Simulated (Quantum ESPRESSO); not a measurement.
**TiAu: parallel and opposed starts**

Aim: find out which collinear order of TiAu costs least.

Program: Quantum ESPRESSO 7.5. Level of theory: PBE; plane waves with GBRV 1.5 PBE potentials, no spin-orbit coupling. Results are calculated unless marked as measured.

**What experiment says.**

For TiAu, orthorhombic Pmma (arc-melted polycrystal), “Novel Itinerant Antiferromagnet TiAu” (2014, arxiv:1409.0811) gives, by neutron diffraction: moment (ordered moment per Ti, spin assumed perpendicular to b) 0.15 μB [estimated from a weak magnetic peak seen in a difference pattern, with an assumed spin …].

### 1. Set-up

The structure is orthorhombic, space group Pmma (No. 51). The conventional cell has a = 4.615 Å, b = 2.955 Å, c = 4.948 Å, α = 90.00°, β = 90.00°, γ = 90.00°. Nearest to Ti lie 8 Au at 2.83 to 2.90 Å and 4 Ti at 2.91 to 2.96 Å. Nearest to Au lie 8 Ti at 2.83 to 2.90 Å and 4 Au at 2.89 to 2.96 Å. Farther neighbours are not listed.

The cell comes from Materials Project 2023-11-01, a database of computed structures, and need not be the stable phase.

### 2. Run 1 (ferro ++)

The signs are those of the starting moments on the seeded atoms, the atoms that are given a moment.

pw.in

```
&CONTROL
  calculation = 'scf'
  prefix = 'pwscf'
  outdir = './tmp'
  pseudo_dir = './pseudo'
  disk_io = 'nowf'
/
&SYSTEM
  ibrav = 0
  nat = 4
  ntyp = 2
  ecutwfc = 40
  ecutrho = 280
  nbnd = 33
  occupations = 'smearing'
  smearing = 'fd'
  degauss = 0.00734986
  nspin = 2
  starting_magnetization(1) = 0.0833
  starting_magnetization(2) = 0
/
&ELECTRONS
  conv_thr = 8d-09
  electron_maxstep = 150
  mixing_beta = 0.3
/
ATOMIC_SPECIES
Ti     47.8670 ti_pbe_v1.4.uspp.F.UPF
Au    196.9666 au_pbe_v1.uspp.F.UPF
CELL_PARAMETERS bohr
   8.7212209349    0.0000000000    0.0000000000
   0.0000000000    5.5845080610    0.0000000000
   0.0000000000    0.0000000000    9.3494445680
ATOMIC_POSITIONS crystal
Ti      0.2500000000    0.0000000000    0.8201905100
Ti      0.7500000000    0.0000000000    0.1798094900
Au      0.2500000000    0.5000000000    0.3241104800
Au      0.7500000000    0.5000000000    0.6758895200
K_POINTS automatic
6 10 6 0 0 0
```

On the command line:

```sh
OMP_NUM_THREADS=1 mpirun -n 4 pw.x -nk 4 -in pw.in > pw.out
```

Log:

```text
Program PWSCF v.7.5 starts

     Message from routine setup:
     using ibrav=0 with symmetry is DISCOURAGED, use correct ibrav instead

     K-points division:     npool     =       4
     Subspace diagonalization in iterative solution of the eigenvalue problem:

     G-vector sticks info
     --------------------
     sticks:   dense  smooth     PW     G-vecs:    dense   smooth      PW
     Sum        1083     621    191                35975    15553    2731

     Using Slab Decomposition

     bravais-lattice index     =            0
     lattice parameter (alat)  =       8.7212  a.u.
     unit-cell volume          =     455.3528 (a.u.)^3
     number of atoms/cell      =            4
     number of atomic types    =            2
     number of electrons       =        46.00
     number of Kohn-Sham states=           33
     kinetic-energy cutoff     =      40.0000  Ry
     charge density cutoff     =     280.0000  Ry
     scf convergence threshold =      8.0E-09
     mixing beta               =       0.3000
     number of iterations used =            8  plain     mixing
     Exchange-correlation= SLA  PW   PBE  PBE
                           (   1   4   3   4   0   0   0)

     celldm(1)=   8.721221  celldm(2)=   0.000000  celldm(3)=   0.000000
     celldm(4)=   0.000000  celldm(5)=   0.000000  celldm(6)=   0.000000

     crystal axes: (cart. coord. in units of alat)
               a(1) = (   1.000000   0.000000   0.000000 )
               a(2) = (   0.000000   0.640336   0.000000 )
               a(3) = (   0.000000   0.000000   1.072034 )

     reciprocal axes: (cart. coord. in units 2 pi/alat)
               b(1) = (  1.000000  0.000000  0.000000 )
               b(2) = (  0.000000  1.561681  0.000000 )
               b(3) = (  0.000000  0.000000  0.932806 )

     PseudoPot. # 1 for Ti read from file:
     ti_pbe_v1.4.uspp.F.UPF
     Pseudo is Ultrasoft + core correction, Zval = 12.0
     Generated by new atomic code, or converted to UPF format
     Using radial grid of  851 points,  6 beta functions with:
                l(1) =   0
                l(2) =   0
                l(3) =   1
                l(4) =   1
                l(5) =   2
                l(6) =   2
     Q(r) pseudized with  6 coefficients,  rinner =    1.000   1.000   1.000
                                                       1.000   1.000

     PseudoPot. # 2 for Au read from file:
     au_pbe_v1.uspp.F.UPF
     Pseudo is Ultrasoft + core correction, Zval = 11.0
     Generated by new atomic code, or converted to UPF format
     Using radial grid of  985 points,  7 beta functions with:
                l(1) =   0
                l(2) =   0
                l(3) =   1
                l(4) =   1
                l(5) =   2
                l(6) =   2
                l(7) =   3
     Q(r) pseudized with  6 coefficients,  rinner =    1.900   1.900   1.900
                                                       1.900   1.900   1.900
                                                       1.900

     atomic species   valence    mass     pseudopotential
     Ti               12.00    47.86700     Ti( 1.00)
     Au               11.00   196.96660     Au( 1.00)

     Starting magnetic structure
     atomic species   magnetization
     Ti              0.083
     Au              0.000

      8 Sym. Ops., with inversion, found ( 4 have fractional translation)

   Cartesian axes

     site n.     atom                  positions (alat units)
         1        Ti     tau(   1) = (   0.2500000   0.0000000   0.8792720  )
         2        Ti     tau(   2) = (   0.7500000   0.0000000   0.1927619  )
         3        Au     tau(   3) = (   0.2500000   0.3201678   0.3474574  )
         4        Au     tau(   4) = (   0.7500000   0.3201678   0.7245765  )

     number of k points=    96  Fermi-Dirac smearing, width (Ry)=  0.0073
                       cart. coord. in units 2pi/alat
        k(    1) = (   0.0000000   0.0000000   0.0000000), wk =   0.0027778
        k(    2) = (   0.0000000   0.0000000   0.1554677), wk =   0.0055556
        k(    3) = (   0.0000000   0.0000000   0.3109354), wk =   0.0055556
        k(    4) = (   0.0000000   0.0000000  -0.4664032), wk =   0.0027778
        k(    5) = (   0.0000000   0.1561681   0.0000000), wk =   0.0055556
        [... 91 further k-points ...]

     Dense  grid:    35975 G-vectors     FFT dimensions: (  48,  30,  50)

     Smooth grid:    15553 G-vectors     FFT dimensions: (  36,  24,  40)

     Check: negative core charge=   -0.000003
     Generating pointlists ...
     new r_m :   0.2531 (alat units)  2.2072 (a.u.) for type    1
     new r_m :   0.2531 (alat units)  2.2072 (a.u.) for type    2

     Initial potential from superposition of free atoms

     starting charge      43.9997, renormalised to      46.0000

     negative rho (up, down):  1.628E-03 1.376E-03
     Starting wfcs are   38 randomized atomic wfcs

     Self-consistent Calculation

     iteration #  1     ecut=    40.00 Ry     beta= 0.30
     Davidson diagonalization with overlap
     ethr =  1.00E-02,  avg # of iterations =  2.9

     negative rho (up, down):  1.010E-03 1.032E-03

     total energy              =    -462.24192907 Ry
     estimated scf accuracy    <      16.49025932 Ry

     total magnetization       =     0.77 Bohr mag/cell
     absolute magnetization    =     1.37 Bohr mag/cell

     iteration #  2     ecut=    40.00 Ry     beta= 0.30
     Davidson diagonalization with overlap
     ethr =  1.00E-02,  avg # of iterations =  3.5

     negative rho (up, down):  1.163E-03 1.183E-03

     total energy              =    -468.54922407 Ry
     estimated scf accuracy    <       9.25374879 Ry

     total magnetization       =     0.16 Bohr mag/cell
     absolute magnetization    =     0.16 Bohr mag/cell

     iteration #  3     ecut=    40.00 Ry     beta= 0.30
     Davidson diagonalization with overlap
     ethr =  1.00E-02,  avg # of iterations =  1.9

     negative rho (up, down):  1.276E-03 1.381E-03

     total energy              =    -467.98819897 Ry
     estimated scf accuracy    <       2.22406137 Ry

     total magnetization       =     0.66 Bohr mag/cell
     absolute magnetization    =     0.67 Bohr mag/cell

     [... further iterations left out ...]

     iteration # 16     ecut=    40.00 Ry     beta= 0.30
     Davidson diagonalization with overlap
     ethr =  1.03E-08,  avg # of iterations =  2.4

     negative rho (up, down):  7.357E-04 1.498E-03

     total energy              =    -468.59883849 Ry
     estimated scf accuracy    <       0.00000154 Ry

     total magnetization       =     1.78 Bohr mag/cell
     absolute magnetization    =     1.81 Bohr mag/cell

     iteration # 17     ecut=    40.00 Ry     beta= 0.30
     Davidson diagonalization with overlap
     ethr =  3.35E-09,  avg # of iterations =  2.3

     negative rho (up, down):  7.328E-04 1.501E-03

     total energy              =    -468.59884039 Ry
     estimated scf accuracy    <       0.00000010 Ry

     total magnetization       =     1.79 Bohr mag/cell
     absolute magnetization    =     1.82 Bohr mag/cell

     iteration # 18     ecut=    40.00 Ry     beta= 0.30
     Davidson diagonalization with overlap
     c_bands:  1 eigenvalues not converged
     ethr =  2.10E-10,  avg # of iterations =  3.9

     negative rho (up, down):  7.336E-04 1.500E-03

     total energy              =    -468.59884222 Ry
     estimated scf accuracy    <       0.00000004 Ry

     total magnetization       =     1.80 Bohr mag/cell
     absolute magnetization    =     1.83 Bohr mag/cell

     iteration # 19     ecut=    40.00 Ry     beta= 0.30
     Davidson diagonalization with overlap
     ethr =  9.57E-11,  avg # of iterations =  2.4

     negative rho (up, down):  7.339E-04 1.500E-03

     Magnetic moment per site  (integrated on atomic sphere of radius R)
     atom   1 (R=0.253)  charge= 10.3541  magn=  0.7118
     atom   2 (R=0.253)  charge= 10.3541  magn=  0.7118
     atom   3 (R=0.253)  charge=  9.3162  magn=  0.0310
     atom   4 (R=0.253)  charge=  9.3162  magn=  0.0310

     End of self-consistent calculation

     Number of k-points >= 100: set verbosity='high' to print the bands.

     the Fermi energy is    15.1573 ev

!    total energy              =    -468.59884233 Ry
     estimated scf accuracy    <          2.5E-09 Ry
     smearing contrib. (-TS)   =      -0.00906034 Ry
     internal energy E=F+TS    =    -468.58978198 Ry

     The total energy is F=E-TS. E is the sum of the following terms:
     one-electron contribution =     -56.79964386 Ry
     hartree contribution      =      64.29033692 Ry
     xc contribution           =    -160.56102619 Ry
     ewald contribution        =    -315.51944886 Ry

     total magnetization       =     1.80 Bohr mag/cell
     absolute magnetization    =     1.83 Bohr mag/cell

     convergence has been achieved in  19 iterations

=------------------------------------------------------------------------------=
   JOB DONE.
=------------------------------------------------------------------------------=
```

It took 97 s on 4 MPI ranks of Arm Neoverse V2, shared host; peak memory 0.58 GiB.

Spin moment in the atom's sphere by atom:

```tsv
atom	spin moment in the atom's sphere (μB)
Ti1	0.712
Ti2	0.712
Au3	0.031
Au4	0.031
```

Read from the output:

```yaml
smearing_term_ts: 0.1233 eV
magnetization: 1.799 μB
absolute_magnetization: 1.829 μB
final_state: ferromagnetic
```

Spin density in the bc plane at fractional x = 0.250, with atoms of Ti and Au within 0.2 Å of it.

Ten even steps from '0' (-0.01 e/Å³) to '9' (0.76 e/Å³):
```
000000000000000
100000000000000
312211000011221
569521100112596
569521100112596
302211000011220
100000000000000
000000000000000
000000000000000
000000000000000
000000000000000
000000000000000
000000000000000
000000000000000
000000000000000
000000000000000
000000000000000
000000000000000
000000000000000
000000000000000
000000000000000
000000000000000
000000000000000
000000000000000
000000000000000
```
Columns run along b (3.0 Å), rows up along c (4.9 Å). Atoms in or near the plane, at fractional coordinates: Ti at (0.00, 0.82), Au at (0.50, 0.32).

Valence density in the bc plane at fractional x = 0.250, with atoms of Ti and Au within 0.2 Å of it. It is the smooth field of the valence electrons, not physical close to the nuclei.

Ten even steps from '_' (0.2 e/Å³) to '@' (9.1 e/Å³):
```
....________________________..
**++--..________________..--++
@@@@**::________________::**@@
__##@@--..____________..--@@##
__##@@--..____________..--@@##
@@@@**::________________::**@@
**++::..________________..::++
....________________________..
______________________________
______________________________
______________________________
______________________________
____________........__________
__________..::::::::..________
________..::--------::..______
________..::--====--::..______
______..::--==++++==--::..____
________..::--====--::..______
________..::::----::::..______
__________..::::::::..________
____________........__________
______________________________
______________________________
______________________________
______________________________
```
Columns run along b (3.0 Å), rows up along c (4.9 Å). Atoms in or near the plane, at fractional coordinates: Ti at (0.00, 0.82), Au at (0.50, 0.32).

(Continued in part 2 of 3.)

[Logs and program files are shortened in this print: banners, set-up blocks, solver, clock and traceback lines can be left out without a mark of their own.]

[Logs are printed without paths, hosts, clocks, repeated set-up lines and the standing remarks that a program may print on its own settings, such as how far it seeks lower states.]

[Hosts, paths, dates, database ids (printed as entryN), source tags and the programs' standing remarks are cut or masked in the printed files.]

[Where a cell is said to come from a database of computed structures, the database is the Materials Project.]
